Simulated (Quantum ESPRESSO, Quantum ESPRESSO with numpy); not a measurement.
# Strain and the band edges of CdSe, part 2 of 2

What does a small strain do to the gap and valleys of CdSe? The cell was relaxed beforehand at this level; its volume lies 6.0 % under that of the starting entry.

Quantum ESPRESSO 7.5; DFT LDA, scalar-relativistic, plane waves, GBRV ultrasoft pseudopotentials.

So far. Step 10 (Ground state of the strained cell: along z, -1 %): The run ends at a pressure of 0.46 GPa.

### 14. Ground state of the strained cell: shear along [111], -1 %

The cell differs from the one that the last finished run ended in (a 4.296 → 4.211 Å, b 4.296 → 4.211 Å, c 4.296 → 4.211 Å, α 58.7 → 61.3°, β 58.7 → 61.3°, γ 58.7 → 61.3°).

relax.in

```
&CONTROL
  calculation   = 'relax'
  prefix        = 'x'
  outdir        = './tmp'
  pseudo_dir    = './pseudo'
  tprnfor       = .true.
  tstress       = .true.
  forc_conv_thr = 1.5d-04
  etot_conv_thr = 1.0d-06
  nstep         = 40
/
&SYSTEM
  ibrav       = 0
  nat         = 2
  ntyp        = 2
  ecutwfc     = 40.0
  ecutrho     = 240.0
  occupations = 'smearing'
  smearing    = 'gaussian'
  degauss     = 0.002
/
&ELECTRONS
  conv_thr         = 1.0d-10
  mixing_beta      = 0.7
  electron_maxstep = 100
/
&IONS
/
ATOMIC_SPECIES
 Cd    112.4140  Cd.upf
 Se     78.9710  Se.upf
CELL_PARAMETERS angstrom
    -0.060150230    2.977436365    2.977436365
     2.977436365   -0.060150230    2.977436365
     2.977436365    2.977436365   -0.060150230
ATOMIC_POSITIONS crystal
 Cd     0.000000000   0.000000000   0.000000000
 Se     0.750000000   0.750000000   0.750000000
K_POINTS automatic
 8 8 8 0 0 0
```

The run is started by

```bash
> OMP_NUM_THREADS=1 mpirun -n 4 pw.x -nk 4 -in relax.in > relax.out
```

Run time: 47 s. Hardware: 4 MPI ranks of Arm Neoverse V1, shared host; peak memory 0.31 GiB; 3.1 min of CPU time.

The relaxation ends 3.0 meV an atom lower, with a largest force of 4.4e-5 eV/Å.

### 15. Strained cell: shear along [111], -1 %

bands.in

```
&CONTROL
  verbosity = 'high'
  calculation   = 'bands'
  prefix        = 'x'
  outdir        = './tmp'
  pseudo_dir    = './pseudo'
/
&SYSTEM
  nbnd = 17
  ibrav       = 0
  nat         = 2
  ntyp        = 2
  ecutwfc     = 40.0
  ecutrho     = 240.0
  occupations = 'smearing'
  smearing    = 'gaussian'
  degauss     = 0.002
/
&ELECTRONS
  diago_full_acc = .true.
  diago_thr_init = 1.0d-9
  conv_thr         = 1.0d-10
  mixing_beta      = 0.7
  electron_maxstep = 100
/
ATOMIC_SPECIES
 Cd    112.4140  Cd.upf
 Se     78.9710  Se.upf
CELL_PARAMETERS angstrom
    -0.060150230    2.977436365    2.977436365
     2.977436365   -0.060150230    2.977436365
     2.977436365    2.977436365   -0.060150230
ATOMIC_POSITIONS crystal
 Cd     0.002267809   0.002267809   0.002267809
 Se     0.747732191   0.747732191   0.747732191
K_POINTS crystal
 2
   0.000000000  0.000000000  0.000000000 1
   0.000000000  0.000000000  0.000000000 1
```

The run is started by

```bash
> OMP_NUM_THREADS=1 mpirun -n 4 pw.x -nk 4 -in bands.in > bands.out
```

Run time: 1.7 s. Hardware: 4 MPI ranks; peak memory 0.31 GiB; 6.5 s of CPU time.

From the highest filled level of the list; bands 1 to 9 are filled. Levels at the listed points:

```
k1  k2  k3  band 7 (eV)  band 8 (eV)  band 9 (eV)  band 10 (eV)  band 11 (eV)  band 12 (eV)
 0   0   0      -0.1185      -0.1185            0        0.2871         5.587         5.587
 0   0   0      -0.1185      -0.1185            0        0.2871         5.587         5.587
```

### 16. Deformation potentials

Levels of different cells share no zero. Differences between bands need none; single edges are taken against the potential at the nuclei.

This step: DFT LDA, scalar-relativistic, plane waves, GBRV ultrasoft pseudopotentials (Quantum ESPRESSO with numpy post-processing).

This step gave:

* bulk modulus: 58.3 GPa
* conduction volume potential: -3.959 eV, from the electrostatic potential at the nuclei
* valence volume potential: -2.04 eV, from the electrostatic potential at the nuclei
* C11: 70.4 GPa
* C12: 52 GPa
* C44: 23.8 GPa
* shear deformation potential b: -1.113 eV (Bir-Pikus, valence band at Γ)
* shear deformation potential d: -2.595 eV (Bir-Pikus, valence band at Γ)
* effective acoustic potentials: 3.96, 5.02 eV, electrons and holes, as the scattering model takes them: the volume part, with a shear part where a uniaxial potential or b and d were obtained; below cubic symmetry the r.m.s. over the strain directions that were run, each counted once
* volume deformation potential of the gap: -1.919 eV, dE_gap/dlnV
* pressure coefficient of the gap: 32.9 meV/GPa

Central differences at +-0.01; hydro per unit volume strain; trig: xy = yz = xz; mean over a degenerate set; potential at the nuclei: smooth potential under a Gaussian of 0.2 Å, mean over atoms; neither reference gives absolute potentials. Deformation, by row:

```
strain        band  point  kx (Å⁻¹)  ky (Å⁻¹)  kz (Å⁻¹)  dE/d(strain), from the electrostatic potential at the nuclei (eV)  the same from the deepest semicore band (eV)  lowest branch less the mean (eV)  highest branch less the mean (eV)
 hydro  conduction      Γ         0         0         0                                                             -3.959                                             -                                 -                                  -
 hydro     valence      Γ         0         0         0                                                              -2.04                                             -                                 0                                  0
    zz  conduction      Γ         0         0         0                                                             -3.957                                             -                                 -                                  -
    zz     valence      Γ         0         0         0                                                             -2.038                                             -                            -2.226                              1.113
  trig  conduction      Γ         0         0         0                                                             -0.229                                             -                                 -                                  -
  trig     valence      Γ         0         0         0                                                              0.075                                             -                            -8.989                              4.494
```

One per cent more volume, by uniform scaling, moves the gap of 0.36 eV by -19 meV.

### 17. Results

| Item | Value |
| --- | --- |
| bulk modulus | 58.3 GPa |
| conduction volume potential | -3.959 eV, from the electrostatic potential at the nuclei |
| valence volume potential | -2.04 eV, from the electrostatic potential at the nuclei |
| C11 | 70.4 GPa |
| C12 | 52 GPa |
| C44 | 23.8 GPa |
| shear deformation potential b | -1.113 eV (Bir-Pikus, valence band at Γ) |
| shear deformation potential d | -2.595 eV (Bir-Pikus, valence band at Γ) |
| effective acoustic potentials | 3.96, 5.02 eV, electrons and holes, as the scattering model takes them: the volume part, with a shear part where a uniaxial potential or b and d were obtained; below cubic symmetry the r.m.s. over the strain directions that were run, each counted once |
| volume deformation potential of the gap | -1.919 eV, dE_gap/dlnV |
| pressure coefficient of the gap | 32.9 meV/GPa |

What this shows: The gap changes by -1.92 eV per unit of uniform volume strain, and by 33 meV per GPa of hydrostatic pressure. Uniform shrinking of the cell opens the gap. Differences between bands need no reference. Shifts of a single edge depend on the reference, and the one used here is not absolute. Spin–orbit coupling is left out, which can shift and split bands of the heavier elements.

[Launcher and loader lines and one remark on files are left out of these logs.]

[Logs are printed without paths, hosts, clocks, repeated set-up lines and the standing remarks that a program may print on its own settings, such as how far it seeks lower states.]

[Hosts, paths, dates, database ids (printed as entryN), source tags and the programs' standing remarks are cut or masked in the printed files.]
